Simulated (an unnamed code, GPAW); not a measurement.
## Accuracy in the optics of SnSeS (model structure)

Settings are changed, step by step, from a base run on SnSeS (model structure). The structure is a model built here, which may or may not match a known phase. The cell is first relaxed with the unnamed code.

Program: GPAW 26.7.0. Level of theory: DFT, RPBE, plane-wave PAW (GPAW data sets), scalar-relativistic, RPA, optical limit. Results are calculated unless marked as measured.

**1. Starting point**

The cell holds 3 atoms: 1 Sn, 1 Se and 1 S. Cell: a = 3.675 Å, b = 3.675 Å, c = 29.694 Å, α = 90.0°, β = 90.0°, γ = 120.0°. The Se of the upper face replaced by S in a single layer of SnSe2. Vacuum lies along c. The height across the vacuum is the one that the program set for its solve, not the one typed.

**2. Relaxation**

The structure was built or cut out here, so it is relaxed before any spectrum is computed.

This step: DFT, RPBE, plane-wave PAW, default files, scalar-relativistic, relaxation (unnamed code).

File input.yaml:

```yaml
crystal:
  lattice:
    - [3.67525198, 0.0, 0.0]
    - [-1.83762599, 3.18286158, 0.0]
    - [0.0, 0.0, 19.055728]
  atoms:
    - { symbol: Sn, position: [0.0, 0.0, 0.5] }
    - { symbol: Se, position: [0.3333333333, 0.6666666667, 0.42267724] }
    - { symbol: S, position: [0.6666666667, 0.3333333333, 0.57732276] }
  periodic: [true, true, false]
kpoints:
  mp_grid: { grid: [7, 7, 1] }
scf:
  occupations: { method: fermi_dirac, width: 0.05 }
hamiltonian:
  xc: rpbe
output:
  forces: true
  stress: true
  write_density: true
  write_potential: true
  elf: true
  volumetric_format: npy
relax:
  f_tol: 0.02
  max_steps: 50
  cell: {}
```

Command:

```
> dft run input.yaml --threads 1 --pin off --max-ram 4096MiB --backend cpu --events-out ev --progress --plain --runs-dir out
```

Numbers of over 12 decimals in the logs are rounded to 6 here.

Output:

```text
[...]
F+E_penalty+E_count = -12414.55145742 eV   max|allowed force component| = 6.521e-3 eV/Å   (the final SCF, on the basis selected at the relaxed cell)
  cell:  # Å, volume = 376.7211 Å³
    - [3.827472, 0.0, 0]
    - [-1.913736, 3.314688, 0]
    - [0, 0, 29.693766]
  atoms:
    - { symbol: Sn, position: [1.0599891972489273e-18, 0, 0.322643] }
    - { symbol: Se, position: [0.333333, 0.666667, 0.268174] }
    - { symbol: S, position: [0.666667, 0.333333, 0.371795] }
[key lines of the parts left out:]
SCF converged after 10 iterations
Free energy (F): -12414.551457 eV
Fermi energy:    -5.686107 eV
P = ½ c Tr σ = -0.0247 N/m
```

Run time: 70 s. Hardware: 1 thread of Intel Xeon Platinum 8375C at 2.90GHz (Ice Lake), shared host; peak memory 0.58 GiB.

With the open boundary the program solves in a cell lengthened to 29.7 Å along the normal; volumes below are of that cell.

Step by step:

```csv
step,energy less that of the first step (eV),largest force component (eV/Å),volume (Å³)
1,0.0000,2.1714,347.35
2,-0.2046,1.0435,355.51
3,-0.3080,0.3127,376.09
4,-0.3043,0.3664,376.47
5,-0.3114,0.0056,376.72
6*,-0.3130,0.0065,376.72
```

Relaxation steps marked * repeat the geometry before them on a plane-wave basis chosen anew for their cell, so energy and pressure can jump there. Relaxation step 4 was tried and not accepted.

Forces are held to the 6 operations that the run works with; a distortion that breaks them can't arise in this run.

```csv
cell as run,before,after,change
a (Å),3.675,3.827,+4.1 %
b (Å),3.675,3.827,+4.1 %
```

The atoms that moved most (Å, along periodic axes as changes of fractional coordinates times the final cell, across vacuum about the mean position):

```csv
atom,dx,dy,dz,length
Se2,0.000,0.000,-0.091,0.091
Sn1,0.000,0.000,0.053,0.053
S3,0.000,0.000,0.039,0.039
```

The relaxed structure:

```xyz
3
Lattice="3.8275 0.0000 0.0000 -1.9137 3.3147 0.0000 0.0000 0.0000 29.6938" Properties=species:S:1:pos:R:3
Sn    0.0000    0.0000    9.5805
Se    0.0000    2.2098    7.9631
S     1.9137    1.1049   11.0400
```

The relaxation ends with a largest force component of 0.0065 eV/Å.

**3. Ground state**

First the ground state: is it a metal or has it a gap?

This step: DFT, RPBE, plane-wave PAW (GPAW data sets), scalar-relativistic, ground state (GPAW 26.7.0).

The cell differs from the one that the last finished run ended in (c 29.694 → 19.056 Å).

File gs.py:

```python
from ase import Atoms
from ase.dft.bandgap import bandgap
from gpaw import GPAW, PW, FermiDirac

atoms = Atoms(['Sn', 'Se', 'S'],
              cell=[[3.827471736887, 0.000000000029, 0.000000000000],
                    [-1.913735868468, 3.314687756397, 0.000000000000],
                    [0.000000000000, 0.000000000000, 19.055728000000]],
              scaled_positions=[[0.000000000000, 1.000000000000, 0.504143194300],
                                [0.333333333333, 0.666666666667, 0.419266005100],
                                [0.666666666667, 0.333333333333, 0.580733994900]],
              pbc=[True, True, False])
atoms.calc = GPAW(mode=PW(500), xc='RPBE', kpts={'size': (7, 7, 1), 'gamma': True},
                  occupations=FermiDirac(0.05), maxiter=150, txt='gs.txt')
print('energy (eV)', atoms.get_potential_energy())
print('Fermi level (eV)', atoms.calc.get_fermi_level())
print('valence electrons', atoms.calc.get_number_of_electrons())
print('gap (eV)', bandgap(atoms.calc, output=None)[0])
print('direct gap (eV)', bandgap(atoms.calc, direct=True, output=None)[0])
atoms.calc.write('gs.gpw')
```

Command:

```
> OMP_NUM_THREADS=1 python gs.py
```

Output:

```text
__  _  _
 | _ |_)|_||  |
 |__||  | ||/\| - 26.7.0

Versions:
  Python: 3.12.14
  ASE:    3.29.0
  Numpy:  2.5.5
  Scipy:  1.18.1
  Libxc:  7.0.0

Input parameters:
  mode=PW(ecut=500.0),
  kpts=MonkhorstPack(size=(7, 7, 1), gamma=True),
  maxiter=150,
  occupations=Occupations(name='fermi-dirac', width=0.05, fixmagmom=False),
  xc=XC(name='RPBE')

Diagonalizing LCAO Hamiltonian
Converting LCAO to pw mode

[...]
|         15 |         1.917 |     0.000 |
|         16 |         1.917 |     0.000 |

Gap: 1.144 eV
Transition (v -> c):
  (s=0, k=0, n=12, [0.00, 0.00, 0.00]) -> (s=0, k=5, n=13, [0.43, 0.00, 0.00])
Direct/indirect transitions are different
Direct gap: 1.479 eV
Transition at: (s=0, k=5, n=12, [0.43, 0.00, 0.00])
vacuum-level: 3.369  # V

--- standard output ---
energy (eV) -11.800657
Fermi level (eV) -2.313122
valence electrons 26.0
gap (eV) 1.144238
direct gap (eV) 1.479193
[key lines of the parts left out:]
Converged in 11 steps
Free energy:     -11.800658
dipole moment: (-6.837155, -10.714313, -0.032923)  # |e|*Ang
```

This step gave:

- energy: -11.80 eV
- Fermi energy: -2.313 eV
- gap on the k-mesh: 1.144 eV
- direct gap on the mesh: 1.479 eV
- electrons: 26

There is a gap, 1.14 eV on this mesh (points off the mesh can give less), so no carriers' term is needed.

**4. Bands for the response**

At the fixed density, many empty bands are solved on the mesh of the response, since the spectrum sums over them.

This step: DFT, RPBE, plane-wave PAW (GPAW data sets), scalar-relativistic, bands at fixed density (GPAW 26.7.0).

File nscf.py:

```python
from ase.dft.bandgap import bandgap
from gpaw import GPAW, FermiDirac

calc = GPAW('gs.gpw').fixed_density(kpts={'size': (18, 18, 1), 'gamma': True}, nbands=58, convergence={'bands': 52},
                                    occupations=FermiDirac(0.001), txt='nscf.txt')
print('gap (eV)', bandgap(calc, output=None)[0])
print('direct gap (eV)', bandgap(calc, direct=True, output=None)[0])
print('top band over the Fermi level (eV)', min(calc.get_eigenvalues(kpt=k)[51] for k in range(len(calc.get_ibz_k_points()))) - calc.get_fermi_level())
calc.write('full.gpw', mode='all')
```

Command:

```
> OMP_NUM_THREADS=1 python nscf.py
```

Output:

```text
Diagonalizing LCAO Hamiltonian
Converting LCAO to pw mode
convergence criteria:
- Maximum integral of absolute [eigenst]ate change: 4e-08 eV^2 / valence electron
maximum number of iterations: 150

SCF iterations
|iter     |      energy | eigst |  dens |
|iter:   1||             | +3.60 |       |
|iter:   2||             | +2.18 |       |
|iter:   3||             | +1.27 |       |
[...]
|iter:  13||             | -6.61 |       |
|iter:  14||             | -7.05 |       |
|iter:  15||             | -7.40c|       |
SCF steps: 15
  __  _  _
 | _ |_)|_||  |
 |__||  | ||/\| - 26.7.0

Versions:
  Python: 3.12.14
  ASE:    3.29.0
  Numpy:  2.5.5
  Scipy:  1.18.1
  Libxc:  7.0.0

Input parameters:
  mode=PW(ecut=500.0),
  convergence={'bands': 52},
  gpts=array([ 20,  20, 100]),
  kpts=MonkhorstPack(size=(18, 18, 1), gamma=True),
  maxiter=150,
  nbands=58,
  occupations=Occupations(name='fermi-dirac', width=0.001, fixmagmom=False),
  parallel={},
  xc=XC(name='RPBE')

--- standard output ---
gap (eV) 1.051730
direct gap (eV) 1.408405
top band over the Fermi level (eV) 18.160061
```

This step gave:

| Quantity | Value |
| --- | --- |
| gap on the k-mesh | 1.052 eV |
| direct gap on the mesh | 1.408 eV |

**5. Dielectric function, RPA**

Local fields let the induced charge screen the field inside the cell, which as a rule lowers ε, most along directions where the density is uneven.

This step: DFT, RPBE, plane-wave PAW (GPAW data sets), scalar-relativistic, RPA, optical limit (GPAW 26.7.0).

File df.py:

```python
from gpaw.response.df import DielectricFunction

df = DielectricFunction('full.gpw', frequencies={'type': 'nonlinear', 'domega0': 0.03, 'omega2': 8},
                        ecut=50,
                        eta=0.1,
                        nbands=52,
                        truncation='2D',
                        txt='df.txt')
for direction in ['x', 'z']:
    df.get_polarizability(xc='RPA', direction=direction, filename=f'df_{direction}.csv')
```

Command:

```
> OMP_NUM_THREADS=1 python df.py
```

Output:

```text
Using integrator: PointIntegrator
NonLinearFrequencyDescriptor(from 0.000 to 41.402 eV, 440 points)
Nonperiodic BCs:  [False False  True]
Using integrator: PointIntegrator
NonLinearFrequencyDescriptor(from 0.000 to 41.402 eV, 440 points)
Nonperiodic BCs:  [False False  True]

Calculating chi0 body with:
    Ground state adapter containing:
    Number of spins: 1
    Number of kpoints: 324
    Number of irreducible kpoints: 37
    Number of completely occupied states: 13
    Number of partially occupied states: 13

    Linear response parametrization:
    q_c: [0.0, 0.0, 0.0]
[...]
Calculating chi0 optical extensions with:
    Ground state adapter containing:
    Number of spins: 1
    Number of kpoints: 324
    Number of irreducible kpoints: 37
    Number of completely occupied states: 13
    Number of partially occupied states: 13

    Linear response parametrization:
    Number of frequency points: 440
    Planewave cutoff: 50.0
    Number of bands: 52
    Number of planewaves: 189
    Broadening (eta): 0.1
Integrating chi0 head and wings.

Symmetries of q_c:
    Direct symmetries (Uq -> q): 6
    Indirect symmetries (TUq -> q): 6
In total 12 allowed symmetries.

37 groups of equivalent kpoints. 88.580247% reduction.

Integral kind: spectral function wings
```

Numbers from this step:

```
static polarisability along x : 3.792 Å
strongest absorbance peak     : 4.899 eV
peak absorbance               : 17.54 %
```

The absorbance of the free sheet, E ∥ x has structure finer than the step of the table below, so its rows give means over 0.5 eV, whole bins alone (the curve runs from 0 to 18.0 eV). Peaks (eV: height): 3.68: 14.8, 4.89: 17.5, 6.66: 16.0, 8.96: 9.07.

Values under the direct gap are tails of Lorentzian lines. The absorbance of the free sheet, E ∥ x by photon energy; means over each step:

```csv
photon energy (eV),"absorbance of the free sheet, E ∥ x (%)"
0.5,0.0119
1.0,0.0704
1.5,0.677
2.0,1.80
2.5,2.96
3.0,4.41
3.5,11.2
4.0,11.2
4.5,13.2
5.0,14.8
5.5,12.0
6.0,11.8
6.5,14.4
7.0,10.00
7.5,5.99
8.0,4.57
8.5,7.01
9.0,8.77
9.5,6.75
10.0,6.11
10.5,4.74
11.0,4.52
11.5,4.55
12.0,4.17
12.5,4.03
13.0,3.45
13.5,3.36
14.0,3.58
14.5,3.42
15.0,3.37
15.5,3.10
16.0,2.69
16.5,2.23
17.0,1.98
17.5,2.03
```

**6. Broadening, 0.02 eV**

Only the lines' width or shape changes, not the transitions.

Edit df.py of step 5 so:

```diff
@@ -4,3 +4,3 @@
                         ecut=50,
-                        eta=0.1,
+                        eta=0.02,
                         nbands=52,
@@ -8,3 +8,3 @@
                         txt='df.txt')
-for direction in ['x', 'z']:
+for direction in ['x']:
     df.get_polarizability(xc='RPA', direction=direction, filename=f'df_{direction}.csv')
```

Command:

```
> OMP_NUM_THREADS=1 python df.py
```

Output:

```text
Using integrator: PointIntegrator
NonLinearFrequencyDescriptor(from 0.000 to 41.402 eV, 440 points)
Nonperiodic BCs:  [False False  True]
Using integrator: PointIntegrator
NonLinearFrequencyDescriptor(from 0.000 to 41.402 eV, 440 points)
Nonperiodic BCs:  [False False  True]

Calculating chi0 body with:
    Ground state adapter containing:
    Number of spins: 1
    Number of kpoints: 324
    Number of irreducible kpoints: 37
    Number of completely occupied states: 13
    Number of partially occupied states: 13

    Linear response parametrization:
    q_c: [0.0, 0.0, 0.0]
[...]
Calculating chi0 optical extensions with:
    Ground state adapter containing:
    Number of spins: 1
    Number of kpoints: 324
    Number of irreducible kpoints: 37
    Number of completely occupied states: 13
    Number of partially occupied states: 13

    Linear response parametrization:
    Number of frequency points: 440
    Planewave cutoff: 50.0
    Number of bands: 52
    Number of planewaves: 189
    Broadening (eta): 0.02
Integrating chi0 head and wings.

Symmetries of q_c:
    Direct symmetries (Uq -> q): 6
    Indirect symmetries (TUq -> q): 6
In total 12 allowed symmetries.

37 groups of equivalent kpoints. 88.580247% reduction.

Integral kind: spectral function wings
```

Read-outs, printed or worked out from the files:

| Property | Result |
| --- | --- |
| static polarisability along x | 3.794 Å |

The sum runs over mesh points 0.11 Å⁻¹ apart with no interpolation, so peaks are partly noise of the mesh and static values carry its error.

The absorbance of the free sheet has structure finer than the step of the table below, so its rows give means over 0.5 eV, whole bins alone (the curve runs from 0 to 18.0 eV). Peaks (eV: height): base run 3.68: 14.8, 4.89: 17.5, 6.66: 16.0, 8.96: 9.07; broadening, 0.02 eV 3.72: 20.6, 4.29: 14.6, 4.70: 21.5, 4.93: 23.7, 5.51: 14.3, 6.66: 21.6, 8.70: 10.7.

The runs together. Table of absorbance of the free sheet by photon energy; means over each step:

```csv
photon energy (eV),base run (%),"broadening, 0.02 eV (%)"
0.5,0.0119,0.00240
1.0,0.0704,0.0145
1.5,0.677,0.608
2.0,1.80,1.84
2.5,2.96,2.98
3.0,4.41,3.92
3.5,11.2,12.5
4.0,11.2,10.7
4.5,13.2,13.5
5.0,14.8,15.2
5.5,12.0,12.0
6.0,11.8,11.7
6.5,14.4,15.4
7.0,10.00,9.53
7.5,5.99,5.35
8.0,4.57,3.92
8.5,7.01,7.14
9.0,8.77,9.19
9.5,6.75,6.41
10.0,6.11,6.25
10.5,4.74,4.56
11.0,4.52,4.34
11.5,4.55,4.50
12.0,4.17,4.07
12.5,4.03,4.03
13.0,3.45,3.34
13.5,3.36,3.28
14.0,3.58,3.56
14.5,3.42,3.34
15.0,3.37,3.37
15.5,3.10,3.09
16.0,2.69,2.66
16.5,2.23,2.13
17.0,1.98,1.90
17.5,2.03,1.94
```

The static polarisability stays at 3.79 Å.

**7. Fewer bands**

The geometry of step 5 again, with the band count changed.

How many empty bands does the window need?

Edit df.py of step 6 so:

```diff
@@ -4,4 +4,4 @@
                         ecut=50,
-                        eta=0.02,
-                        nbands=52,
+                        eta=0.1,
+                        nbands=26,
                         truncation='2D',
```

Command:

```
> OMP_NUM_THREADS=1 python df.py
```

Output:

```text
Using integrator: PointIntegrator
NonLinearFrequencyDescriptor(from 0.000 to 32.540 eV, 405 points)
Nonperiodic BCs:  [False False  True]
Using integrator: PointIntegrator
NonLinearFrequencyDescriptor(from 0.000 to 32.540 eV, 405 points)
Nonperiodic BCs:  [False False  True]

Calculating chi0 body with:
    Ground state adapter containing:
    Number of spins: 1
    Number of kpoints: 324
    Number of irreducible kpoints: 37
    Number of completely occupied states: 13
    Number of partially occupied states: 13

    Linear response parametrization:
    q_c: [0.0, 0.0, 0.0]
[...]
Calculating chi0 optical extensions with:
    Ground state adapter containing:
    Number of spins: 1
    Number of kpoints: 324
    Number of irreducible kpoints: 37
    Number of completely occupied states: 13
    Number of partially occupied states: 13

    Linear response parametrization:
    Number of frequency points: 405
    Planewave cutoff: 50.0
    Number of bands: 26
    Number of planewaves: 189
    Broadening (eta): 0.1
Integrating chi0 head and wings.

Symmetries of q_c:
    Direct symmetries (Uq -> q): 6
    Indirect symmetries (TUq -> q): 6
In total 12 allowed symmetries.

37 groups of equivalent kpoints. 88.580247% reduction.

Integral kind: spectral function wings
```

Numbers from this step:

| Property | Result |
| --- | --- |
| static polarisability along x | 3.754 Å |
| strongest absorbance peak | 4.901 eV |
| peak absorbance | 17.38 % |

The runs together. Table of absorbance of the free sheet by photon energy; read off at these points:

```csv
photon energy (eV),base run (%),fewer bands (%)
0.00,0,0
0.50,0.0106,0.0105
1.00,0.0609,0.0605
1.50,0.601,0.597
2.00,1.88,1.87
2.50,3.00,2.98
3.00,4.08,4.05
3.50,11.5,11.4
3.68,14.8,14.6
4.00,9.98,9.89
4.50,12.2,12.1
4.89,17.5,17.3
5.00,15.5,15.4
5.50,12.4,-
6.00,11.5,-
6.50,14.5,-
6.66,15.9,-
7.00,9.46,-
7.50,5.76,-
8.00,4.41,-
8.50,6.90,-
9.00,8.96,-
9.50,6.47,-
10.00,6.19,-
10.50,4.97,-
11.00,4.77,-
11.50,4.57,-
12.00,4.03,-
12.50,4.21,-
13.00,3.50,-
13.50,3.42,-
14.00,3.58,-
14.50,3.41,-
15.00,3.46,-
15.50,3.12,-
16.00,2.66,-
16.50,2.25,-
17.00,2.00,-
17.50,2.04,-
18.00,2.10,-
```

The static polarisability goes from 3.79 to 3.75 Å.

**8. One more variant**

In this try the input is made faulty on purpose, to show what that does.

Edit df.py of step 7 so:

```diff
@@ -5,3 +5,3 @@
                         eta=0.1,
-                        nbands=26,
+                        nbands=112,
                         truncation='2D',
```

Command:

```
> OMP_NUM_THREADS=1 python df.py
```

Output:

```text

--- standard output ---
[traceback left out]
AssertionError: (112, 58)
```

The run ended with an error.

The fault put into the input: more bands than the ground-state file holds.

The cure is to go back to the base run's input.

[end of part 1 of 2]

[Machine, clock and banner lines and Python warnings are left out of the logs.]

[Logs are printed without paths, hosts, clocks, repeated set-up lines and the standing remarks that a program may print on its own settings, such as how far it seeks lower states.]

[Hosts, paths, dates, database ids (printed as entryN), source tags and the programs' standing remarks are cut or masked in the printed files.]
